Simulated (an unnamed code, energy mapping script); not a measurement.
# Spin model of NbSeS monolayer from collinear orders

How strongly do the moments of NbSeS monolayer couple under LDA+U (1.65 eV)? The plan is to run several orders and fit a Heisenberg model.

Program: the unnamed code. Level of theory: LDA with U = 1.65 eV on Nb d, ortho-atomic projectors; plane waves, U on orthogonalised atomic orbitals unless named otherwise, collinear spin, no spin–orbit coupling. Results are calculated unless marked as measured.

**1. Set-up**

The cell holds 3 atoms: 1 Nb, 1 Se and 1 S. Its edges and angles: a = 3.436 Å, b = 3.436 Å, c = 18.229 Å, α = 90.0°, β = 90.0°, γ = 120.0°. It derives from NbSeS. one layer cut from the bulk crystal, unrelaxed, 15 A of vacuum. Vacuum lies along c.

The cell comes from a database of computed structures, and need not be the one that the compound takes in experiment.

The U corrects the self-interaction that lets semilocal functionals spread d and f electrons too far. Its value here is typed, not computed.

**2. A run to fix the orbital filling**

A corrected shell can settle in several orbital fillings. One parallel run, with an occupation width a fifth wider than the orders use, therefore is to supply the occupation matrices. All orders start from them.

Input file input.yaml:

```yaml
crystal:
  lattice:
    - [3.436156854, 2.89e-07, 0.0]
    - [-1.718078677, 2.975798982, 0.0]
    - [0.0, 0.0, 18.228785]
  atoms:
    - { symbol: Nb, position: [0.0, 0.0, 0.505791], spin: 1.0 }
    - { symbol: Se, position: [0.333333333, 0.666666667, 0.411437] }
    - { symbol: S, position: [0.333333333, 0.666666667, 0.588563] }
magnetization:
  spin_polarized: true
kpoints:
  mp_grid: { grid: [13, 13, 1] }
hamiltonian:
  xc: lda
  hubbard:
    sites: [{ species: Nb, l: d, u_eff: 1.65 }]
    projectors: ortho-atomic
scf:
  occupations: { method: fermi_dirac, width: 0.06 }
output:
  eigenvalues: true
```

On the command line:

```
dft run input.yaml --threads 4 --pin off --max-ram 8192MiB --backend cpu --events-out ev --progress --plain --runs-dir out
```

Numbers of over 12 decimals in the logs are rounded to 6 here.

Log:

```text
Engine: dft, aarch64-unknown-linux-gnu
Pseudopotentials: kind: paw
Pseudopotential: Nb, paw, valence charge 13, recommended cutoff 420 eV (normal), Nb.paw
Pseudopotential: Se, paw, valence charge 16, recommended cutoff 420 eV (normal), Se.paw
Pseudopotential: S, paw, valence charge 6, recommended cutoff 420 eV (normal), S.paw
Functional definition: SPW92
  exchange = slater_x
  correlation = pw_c
Crystal: 3 atoms, lattice volume = 186.395 Å³
Basis set: ecut = 420 eV, 3589 PW (Γ)
Bands: 22, of which v1, the nominal top of the filled ones, is band 18 counted from 1 (17 counted from 0)
Symmetry: 6 space group operations
Space group: P3m1 (ITA 156), of the structure as read, at distance tolerance 5.7e-5 Å
Magnetic group: BNS 156.49 (UNI 1279), of the structure as read, at distance tolerance 5.7e-5 Å
k-points: 21 of 169 (time reversal used)
Non-local potential: Nb, projectors of the file, l = 0: 3, l = 1: 2, l = 2: 2, l = 3: 1
Non-local potential: Se, projectors of the file, l = 0: 2, l = 1: 2, l = 2: 3, l = 3: 1
Non-local potential: S, projectors of the file, l = 0: 2, l = 1: 2, l = 2: 2
PAW form: soft (Blöchl's): semilocal exchange-correlation on the pseudo side does not see the compensation charge
PAW frozen core: Nb, regenerated for the run's functional, and the local potential with it (the file was generated under x = pbe(κ = 0.804, μ = 0.219515), c = pbe(β = 0.066725))
PAW frozen core: Se, regenerated for the run's functional, and the local potential with it (the file was generated under x = pbe(κ = 0.804, μ = 0.219515), c = pbe(β = 0.066725))
PAW frozen core: S, regenerated for the run's functional, and the local potential with it (the file was generated under x = pbe(κ = 0.804, μ = 0.219515), c = pbe(β = 0.066725))
PAW one-centre angular grid: Nb, 590 points (default); XC on 64 Gauss nodes
PAW one-centre angular grid: Se, 590 points (default); XC on 64 Gauss nodes
PAW one-centre angular grid: S, 110 points (default); XC on 64 Gauss nodes
Initial density: superposition of atomic densities (neutral atoms: chi_scale 0, normalization atom)
Starting moments: Σ|m| = 1 μB on 1 of 3 sites
Initial wavefunctions: pseudopotential atomic-orbital guess
Functional: x = slater, c = lda
SCF iter   1: F=—  HF=-10697.898219 eV  |F-HF|=—  |Δ(HF+E_count)|=         —  Δρ=2.99e-2 (↑2.99e-2 ↓1.87e-2)  dr2=7.01e0  dr2_m=1.92e-1  M=0.616 μB ∫|m|=0.701 μB  β_m=0.30  ethr=3.10e-3  ⟨swp⟩=9.0  Hψ=5211  notcnv=0
preconditioner: auto → none  [metal: Δε(μ)=0.006 eV  Ē_g=8.880 eV  σ=0.060 eV  W_gap=0.02  n_scr=10 (ndim 8)  ℏωp=11.2 eV  f_vac=0.624  D(μ)=1.79/eV (n_scr^D=6)  sad-step TF]
[...]
iter 17 met the thresholds in force, and the SCF goes on: an eigenvalue changes by 5.19 meV, over its tolerance of 1.00 meV (output.eigenvalues, Limitations)
SCF iter  17: F=-10696.199539 eV  HF=-10696.199539 eV  |F-HF|=2.76e-9  |Δ(HF+E_count)|=  4.35e-10  Δρ=4.92e-7 (↑4.92e-7 ↓2.61e-7)  dr2=3.13e-9  dr2_m=4.90e-11  M=0.761 μB ∫|m|=0.827 μB  β_m=1.00  ethr=6.30e-12  ⟨swp⟩=1.0  Hψ=2338  notcnv=0
Mixer restart at iter 17: flushing history
iter 18 met the thresholds in force, and the SCF goes on: an eigenvalue changes by 3.65 meV, over its tolerance of 1.00 meV (output.eigenvalues, Limitations)
SCF iter  18: F=-10696.199539 eV  HF=-10696.199539 eV  |F-HF|=8.67e-8  |Δ(HF+E_count)|=   1.29e-8  Δρ=1.81e-6 (↑1.80e-6 ↓1.81e-6)  dr2=9.33e-8  dr2_m=2.36e-11  M=0.761 μB ∫|m|=0.827 μB  β_m=1.00  ethr=6.30e-12  ⟨swp⟩=1.0  Hψ=3002  notcnv=0  κ⁻¹=1.0e0(r=1)
SCF iter  19: F=-10696.199539 eV  HF=-10696.199539 eV  |F-HF|=3.87e-10  |Δ(HF+E_count)|=   1.32e-8  Δρ=1.13e-7 (↑1.13e-7 ↓7.57e-8)  dr2=4.14e-10  dr2_m=5.07e-12  M=0.761 μB ∫|m|=0.827 μB  ethr=6.30e-12  ⟨swp⟩=1.0  Hψ=2949  notcnv=0
SCF 1 converged in 19 iterations: F = -10696.199539 eV  dr2 = 4.14e-10
[...]
SCF converged after 19 iterations
an eigenvalue changed by more than its tolerance at an iteration that met the thresholds in force, so the SCF went on 3 times, its first undamped step at iteration 17: the last check found none over its tolerance
Magnetization: 0.7609 μB (17.8805 up, 17.1195 down)
Absolute magnetization: 0.8257 μB (∫|ρ↑−ρ↓|, with the PAW one-centre terms)
Spin contamination: 0.0094 ħ² per cell (⟨S²⟩ above its minimum at these occupations)
Per-site moments (μB) at R_I (Å): [(0.432789, 1.028135), (-0.013280, 1.083076), (0.020758, 1.028135)]
Free energy (F): -10696.199539 eV
Harris-Foulkes:  -10696.199539 eV  (|F-HF|=3.87e-10)
Internal energy: -10696.180761 eV  (E = F + TS)
E sigma→0 (E₀):  -10696.190150 eV
Entropy (-TS):   -0.018779 eV (-6.260 meV/atom)
Fermi energy:    -0.588059 eV
--- Per-component energies (eV) ---
  E_band       = -875.817935
  E_kinetic    = 618.851812
  E_local      = -21975.275681  (includes V_loc(G=0)·N_el)
  E_nonlocal   = -436.524767
  E_hartree    = 10608.307472
  E_xc         = -373.539762
  E_vxc        = -397.884340  (∫ρ·V_xc dr)
  E_hubbard    = 1.915628  (on-site DFT+U / exact-exchange correction)
  E_vhub       = 0.483924  (the Hubbard potential's part of the band-sum identity)
  E_paw        = -5360.324490  (= ΣΔE_a)
  E_vpaw       = 97.916427  (= ΣTr[D̂ρ^β])
  E_aug_tail   = -0.000594  (compensation charges beyond the density's cutoff)
  E_ewald      = 6217.613367
  E_core_change = 2.796254  (= ΣΔE_core)
  E_smearing   = -0.018779  (= −TS)
  E_closure    = 0.000000  (closes the sum)
  Σ components = -10696.199539   (vs F -10696.199539, Δ=0.00e0)
--- Band table (eV; the first three rows and the last of 42) ---
  k-point 0 ↑: bands = [... 14 lower, -2.1328, -1.7887, -1.7887, -0.1692, 2.0494, 2.0494, 2.2144, 2.2144]
  k-point 1 ↑: bands = [... 14 lower, -2.3951, -1.8892, -1.6576, -0.2447, 1.9013, 2.0352, 2.1177, 2.2058]
  k-point 2 ↑: bands = [... 14 lower, -2.8862, -2.0945, -1.6199, -0.5109, 1.5974, 1.9189, 1.9661, 2.5501]
  k-point 20 ↓: bands = [... 14 lower, -3.7485, -3.1775, -2.2116, 0.0481, 1.6984, 2.8990, 3.2307, 3.9944]
Occupation matrices written to <dir>
```

Wall time 14 s (4 threads of Arm Neoverse N1, shared host); peak memory 0.52 GiB.

In the SCF lines HF is the Harris–Foulkes energy and dr2 the Hartree energy of the density residual, in eV; the loop may stop once dr2 is under the threshold and the program's other checks hold. Hψ counts applications of the Hamiltonian.

Read from the output:

| Item | Value |
| --- | --- |
| final state | ferromagnetic |
| electrons in the corrected shells | 4.057 e |
| largest moment | 0.433 μB |

**3. Run 1 (parallel; cell A, 6 atoms)**

Each cell gets its own parallel run on the same mesh, so that most of the mesh error cancels in the differences.

Input file input.yaml:

```yaml
crystal:
  lattice:
    - [3.436156854, 2.89e-07, 0.0]
    - [-3.436157354, 5.951597964, 0.0]
    - [0.0, 0.0, 18.228785]
  atoms:
    - { symbol: Nb, position: [0.0, 0.0, 0.505791], spin: 1.0 }
    - { symbol: Nb, position: [0.0, 0.5, 0.505791], spin: 1.0 }
    - { symbol: Se, position: [0.333333333, 0.333333334, 0.411437] }
    - { symbol: Se, position: [0.333333333, 0.833333333, 0.411437] }
    - { symbol: S, position: [0.333333333, 0.333333334, 0.588563] }
    - { symbol: S, position: [0.333333333, 0.833333333, 0.588563] }
magnetization:
  spin_polarized: true
kpoints:
  mp_grid: { grid: [14, 7, 1] }
hamiltonian:
  xc: lda
  hubbard:
    sites:
      - { species: Nb, l: d, u_eff: 1.65 }
      - { site: 0, l: d, u_eff: 1.65, starting_ns: [{ spin: up, occupation_matrix: nb1_major }, { spin: down, occupation_matrix: nb1_minor }] }
      - { site: 1, l: d, u_eff: 1.65, starting_ns: [{ spin: up, occupation_matrix: nb1_major }, { spin: down, occupation_matrix: nb1_minor }] }
    projectors: ortho-atomic
    occupation_matrices:
      nb1_major:
        matrix:
          - [0.512, 0.0, 0.0, 0.0, 0.0]
          - [0.0, 0.438, 0.0, 0.0, -0.009]
          - [0.0, 0.0, 0.438, -0.009, 0.0]
          - [0.0, 0.0, -0.009, 0.506, 0.0]
          - [0.0, -0.009, 0.0, 0.0, 0.506]
      nb1_minor:
        matrix:
          - [0.225, 0.0, 0.0, 0.0, 0.0]
          - [0.0, 0.417, 0.0, 0.0, 0.0]
          - [0.0, 0.0, 0.417, 0.0, 0.0]
          - [0.0, 0.0, 0.0, 0.299, 0.0]
          - [0.0, 0.0, 0.0, 0.0, 0.299]
scf:
  occupations: { method: fermi_dirac, width: 0.05 }
output:
  eigenvalues: true
```

Log:

```text
[...]
Crystal: 6 atoms, lattice volume = 372.790 Å³
Basis set: ecut = 420 eV, 7249 PW (Γ)
Bands: 44, of which v1, the nominal top of the filled ones, is band 35 counted from 1 (34 counted from 0)
Symmetry: 4 space group operations
[...]
k-points: 32 of 98 (time reversal used)
[...]
Starting moments: Σ|m| = 2 μB on 2 of 6 sites
[...]
SCF iter   1: F=—  HF=-21395.813192 eV  |F-HF|=—  |Δ(HF+E_count)|=         —  Δρ=2.99e-2 (↑2.99e-2 ↓1.86e-2)  dr2=1.39e1  dr2_m=3.86e-1  M=1.316 μB ∫|m|=1.410 μB  β_m=0.30  ethr=3.10e-3  ⟨swp⟩=10.6  Hψ=13428  notcnv=0
[...]
SCF iter  19: F=-21392.393207 eV  HF=-21392.393207 eV  |F-HF|=2.04e-10  |Δ(HF+E_count)|=   4.90e-9  Δρ=2.16e-7 (↑1.92e-7 ↓2.16e-7)  dr2=3.10e-10  dr2_m=1.13e-10  M=1.578 μB ∫|m|=1.715 μB  ethr=2.62e-12  ⟨swp⟩=1.2  Hψ=8861  notcnv=0
SCF 1 converged in 19 iterations: F = -21392.393207 eV  dr2 = 3.10e-10
[...]
SCF converged after 19 iterations
Magnetization: 1.5782 μB (35.7891 up, 34.2109 down)
Absolute magnetization: 1.7126 μB (∫|ρ↑−ρ↓|, with the PAW one-centre terms)
[...]
Per-site moments (μB) at R_I (Å): [(0.448770, 1.028135), (0.448770, 1.028135), (-0.013871, 1.083076), (-0.013871, 1.083076), (0.021959, 1.028135), (0.021959, 1.028135)]
Free energy (F): -21392.393207 eV
[...]
Internal energy: -21392.367346 eV  (E = F + TS)
E sigma→0 (E₀):  -21392.380277 eV
Entropy (-TS):   -0.025862 eV (-4.310 meV/atom)
Fermi energy:    -0.577043 eV
[...]
--- Specified on-site occupations, and those of the state reported ---
  electrons in the specified blocks: 8.1140 specified, 8.1128 found
  site 0 (l=d) ↑: largest change of an orbital's occupation 0.0059; electrons 2.4000 specified, 2.4131 found; spectral distance 0.0071
[...]
site 1 (l=d) ↓: largest change of an orbital's occupation 0.0055; electrons 1.6570 specified, 1.6433 found; spectral distance 0.0074
[...]
--- Band table (eV; the first three rows and the last of 64) ---
  k-point 0 ↑: bands = [... 31 lower, -1.7937, -1.7937, -1.6601, -1.1664, -0.1818, 1.4975, 1.8441, 2.0453, ... 5 higher]
  k-point 1 ↑: bands = [... 31 lower, -1.8816, -1.7160, -1.6710, -1.2559, -0.2463, 1.4852, 1.7991, 1.9180, ... 5 higher]
  k-point 2 ↑: bands = [... 31 lower, -2.0436, -1.8723, -1.6141, -1.3514, -0.4728, 1.4868, 1.6248, 1.6861, ... 5 higher]
  k-point 31 ↓: bands = [... 31 lower, -2.9659, -1.9404, -1.9404, -0.3046, -0.3046, 2.1005, 2.1005, 2.6309, ... 5 higher]
Occupation matrices written to <dir>
```

Elapsed: 80 s, on 4 threads; peak memory 1.3 GiB; 5.2 min of CPU time.

Spin moment in the sphere by atom:

```csv
atom,spin moment in the sphere (μB)
Nb1,0.449
Nb2,0.449
Se3,-0.014
Se4,-0.014
S5,0.022
S6,0.022
```

The run ends ferromagnetic.

**4. Compensated +− start in cell A (6 atoms)**

Reversing part of the moments probes the couplings between the two sets.

input.yaml: that of step 3 with these lines changed.

```diff
@@ -7,3 +7,3 @@
     - { symbol: Nb, position: [0.0, 0.0, 0.505791], spin: 1.0 }
-    - { symbol: Nb, position: [0.0, 0.5, 0.505791], spin: 1.0 }
+    - { symbol: Nb, position: [0.0, 0.5, 0.505791], spin: -1.0 }
     - { symbol: Se, position: [0.333333333, 0.333333334, 0.411437] }
@@ -22,3 +22,3 @@
       - { site: 0, l: d, u_eff: 1.65, starting_ns: [{ spin: up, occupation_matrix: nb1_major }, { spin: down, occupation_matrix: nb1_minor }] }
-      - { site: 1, l: d, u_eff: 1.65, starting_ns: [{ spin: up, occupation_matrix: nb1_major }, { spin: down, occupation_matrix: nb1_minor }] }
+      - { site: 1, l: d, u_eff: 1.65, starting_ns: [{ spin: up, occupation_matrix: nb1_minor }, { spin: down, occupation_matrix: nb1_major }] }
     projectors: ortho-atomic
```

Log:

```text
[...]
Crystal: 6 atoms, lattice volume = 372.790 Å³
Basis set: ecut = 420 eV, 7249 PW (Γ)
Bands: 44, of which v1, the nominal top of the filled ones, is band 35 counted from 1 (34 counted from 0)
Symmetry: 2 space group operations
[...]
k-points: 32 of 98 (time reversal used)
[...]
Starting moments: Σ|m| = 2 μB on 2 of 6 sites
Starting magnetic order: antiferromagnet; a translation exchanges its spin sublattices: spin-degenerate at every k-point
[...]
WARN: the translation (0, 0.5, 0) carries every atom to within crystal.symmetry.tolerance of an atom of its element with the starting moment reversed, but both spin channels are solved: site 2 translated lies 1.41e-9 (fractional; 5.95e-9 Å) from site 3 (counted from 0 in this solve's list of atoms, which can differ from the deck's where the deck declares a space group, asks for a supercell or sets defects), and one c [...]
SCF iter   1: F=—  HF=-21395.687583 eV  |F-HF|=—  |Δ(HF+E_count)|=         —  Δρ=2.56e-2 (↑2.56e-2 ↓2.56e-2)  dr2=1.40e1  dr2_m=4.96e-1  M=-0.000 μB ∫|m|=0.803 μB  β_m=0.30  ethr=3.10e-3  ⟨swp⟩=8.1  Hψ=12530  notcnv=0
[...]
SCF iter  31: F=-21392.354068 eV  HF=-21392.354068 eV  |F-HF|=2.33e-10  |Δ(HF+E_count)|=  2.91e-11  Δρ=1.71e-7 (↑1.32e-7 ↓1.71e-7)  dr2=3.54e-10  dr2_m=6.41e-11  M=0.001 μB ∫|m|=0.578 μB  ethr=1.40e-12  ⟨swp⟩=1.0  Hψ=6569  notcnv=0
SCF 1 converged in 31 iterations: F = -21392.354068 eV  dr2 = 3.54e-10
[...]
SCF converged after 31 iterations
Magnetization: 0.0008 μB (35.0004 up, 34.9996 down)
Absolute magnetization: 0.5954 μB (∫|ρ↑−ρ↓|, with the PAW one-centre terms)
[...]
Per-site moments (μB) at R_I (Å): [(0.075005, 1.028135), (-0.074589, 1.028135), (0.000215616, 1.083076), (-0.000223753, 1.083076), (0.00187003, 1.028135), (-0.00184669, 1.028135)]
Free energy (F): -21392.354068 eV
[...]
Internal energy: -21392.315421 eV  (E = F + TS)
E sigma→0 (E₀):  -21392.334744 eV
Entropy (-TS):   -0.038648 eV (-6.441 meV/atom)
Fermi energy:    -0.698181 eV
[...]
--- Specified on-site occupations, and those of the state reported ---
  electrons in the specified blocks: 8.1140 specified, 8.1299 found
[...]
--- Band table (eV; the first three rows and the last of 64) ---
  k-point 0 ↑: bands = [... 31 lower, -1.6797, -1.6789, -1.6088, -0.8591, 0.1537, 1.8653, 2.1347, 2.1357, ... 5 higher]
  k-point 1 ↑: bands = [... 31 lower, -1.7643, -1.6501, -1.6038, -0.9346, 0.0935, 1.8345, 2.0090, 2.1116, ... 5 higher]
  k-point 2 ↑: bands = [... 31 lower, -1.9435, -1.7671, -1.5772, -1.0144, -0.1205, 1.7621, 1.7853, 1.9849, ... 5 higher]
  k-point 31 ↓: bands = [... 31 lower, -3.0326, -1.9892, -1.9879, -0.8088, -0.5353, 1.6590, 1.7445, 2.2878, ... 5 higher]
Occupation matrices written to <dir>
```

It took 2 min on 4 threads; peak memory 1.3 GiB; 7.7 min of CPU time.

Spin moment in the sphere by atom:

```
atom  spin moment in the sphere (μB)
 Nb1                          0.0750
 Nb2                         -0.0746
 Se3                          0.0002
 Se4                         -0.0002
  S5                          0.0019
  S6                         -0.0018
```

The run ends weakly magnetic, not as typed: a moment turned or collapsed in the SCF or in the program's search for a lower state.

**5. Run 3 (parallel; cell B, 9 atoms)**

The parallel order again, as the reference for this cell.

Input file input.yaml:

```yaml
crystal:
  lattice:
    - [-5.0e-07, 5.951598253, 0.0]
    - [-5.154236031, 8.927396946, 0.0]
    - [0.0, 0.0, 18.228785]
  atoms:
    - { symbol: Nb, position: [0.0, 0.0, 0.505791], spin: 1.0 }
    - { symbol: Nb, position: [0.0, 0.333333333, 0.505791], spin: 1.0 }
    - { symbol: Nb, position: [0.0, 0.666666667, 0.505791], spin: 1.0 }
    - { symbol: Se, position: [0.333333333, 0.0, 0.411437] }
    - { symbol: Se, position: [0.333333333, 0.333333334, 0.411437] }
    - { symbol: Se, position: [0.333333333, 0.666666667, 0.411437] }
    - { symbol: S, position: [0.333333333, 0.0, 0.588563] }
    - { symbol: S, position: [0.333333333, 0.333333334, 0.588563] }
    - { symbol: S, position: [0.333333333, 0.666666667, 0.588563] }
magnetization:
  spin_polarized: true
kpoints:
  mp_grid: { grid: [13, 13, 1] }
hamiltonian:
  xc: lda
  hubbard:
    sites:
      - { species: Nb, l: d, u_eff: 1.65 }
      - { site: 0, l: d, u_eff: 1.65, starting_ns: [{ spin: up, occupation_matrix: nb1_major }, { spin: down, occupation_matrix: nb1_minor }] }
      - { site: 1, l: d, u_eff: 1.65, starting_ns: [{ spin: up, occupation_matrix: nb1_major }, { spin: down, occupation_matrix: nb1_minor }] }
      - { site: 2, l: d, u_eff: 1.65, starting_ns: [{ spin: up, occupation_matrix: nb1_major }, { spin: down, occupation_matrix: nb1_minor }] }
    projectors: ortho-atomic
    occupation_matrices:
      nb1_major:
        matrix:
          - [0.512, 0.0, 0.0, 0.0, 0.0]
          - [0.0, 0.438, 0.0, 0.0, -0.009]
          - [0.0, 0.0, 0.438, -0.009, 0.0]
          - [0.0, 0.0, -0.009, 0.506, 0.0]
          - [0.0, -0.009, 0.0, 0.0, 0.506]
      nb1_minor:
        matrix:
          - [0.225, 0.0, 0.0, 0.0, 0.0]
          - [0.0, 0.417, 0.0, 0.0, 0.0]
          - [0.0, 0.0, 0.417, 0.0, 0.0]
          - [0.0, 0.0, 0.0, 0.299, 0.0]
          - [0.0, 0.0, 0.0, 0.0, 0.299]
scf:
  occupations: { method: fermi_dirac, width: 0.05 }
output:
  eigenvalues: true
```

Log:

```text
[...]
Crystal: 9 atoms, lattice volume = 559.185 Å³
Basis set: ecut = 420 eV, 10813 PW (Γ)
Bands: 65, of which v1, the nominal top of the filled ones, is band 53 counted from 1 (52 counted from 0)
Symmetry: 18 space group operations
[...]
k-points: 21 of 169 (time reversal used)
[...]
Starting moments: Σ|m| = 3 μB on 3 of 9 sites
[...]
k-point 1 ↑: bands = [... 49 lower, -1.8298, -1.7266, -0.6566, -0.6457, -0.2026, 0.8247, 0.8342, 1.9985, ... 8 higher]
  k-point 2 ↑: bands = [... 49 lower, -1.9443, -1.6240, -0.8165, -0.7552, -0.2812, 1.0088, 1.0590, 1.8475, ... 8 higher]
  k-point 20 ↓: bands = [... 49 lower, -1.7305, -1.7305, -0.6164, -0.6164, -0.5559, 2.1201, 2.1223, 2.1223, ... 8 higher]
Occupation matrices written to <dir>
[key lines of the parts left out:]
SCF converged after 18 iterations
Magnetization: 2.3490 μB (53.6745 up, 51.3255 down)
Free energy (F): -32088.589351 eV
Fermi energy:    -0.577432 eV
```

Wall time 2 min (4 threads); peak memory 2 GiB; 8 min of CPU time.

The run ends ferromagnetic. For each magnetic atom its energy differs from the parallel run of the first cell by 0.40 meV, an error that one common reference would have brought in.

(Part 1 of 2 ends here.)

[Logs and program files are shortened in this print: banners, set-up blocks, solver, clock and traceback lines can be left out without a mark of their own.]

[Logs are printed without paths, hosts, clocks, repeated set-up lines and the standing remarks that a program may print on its own settings, such as how far it seeks lower states.]

[Hosts, paths, dates, database ids (printed as entryN), source tags and the programs' standing remarks are cut or masked in the printed files.]

[Where a cell is said to come from a database of computed structures, the database is the Materials Project.]
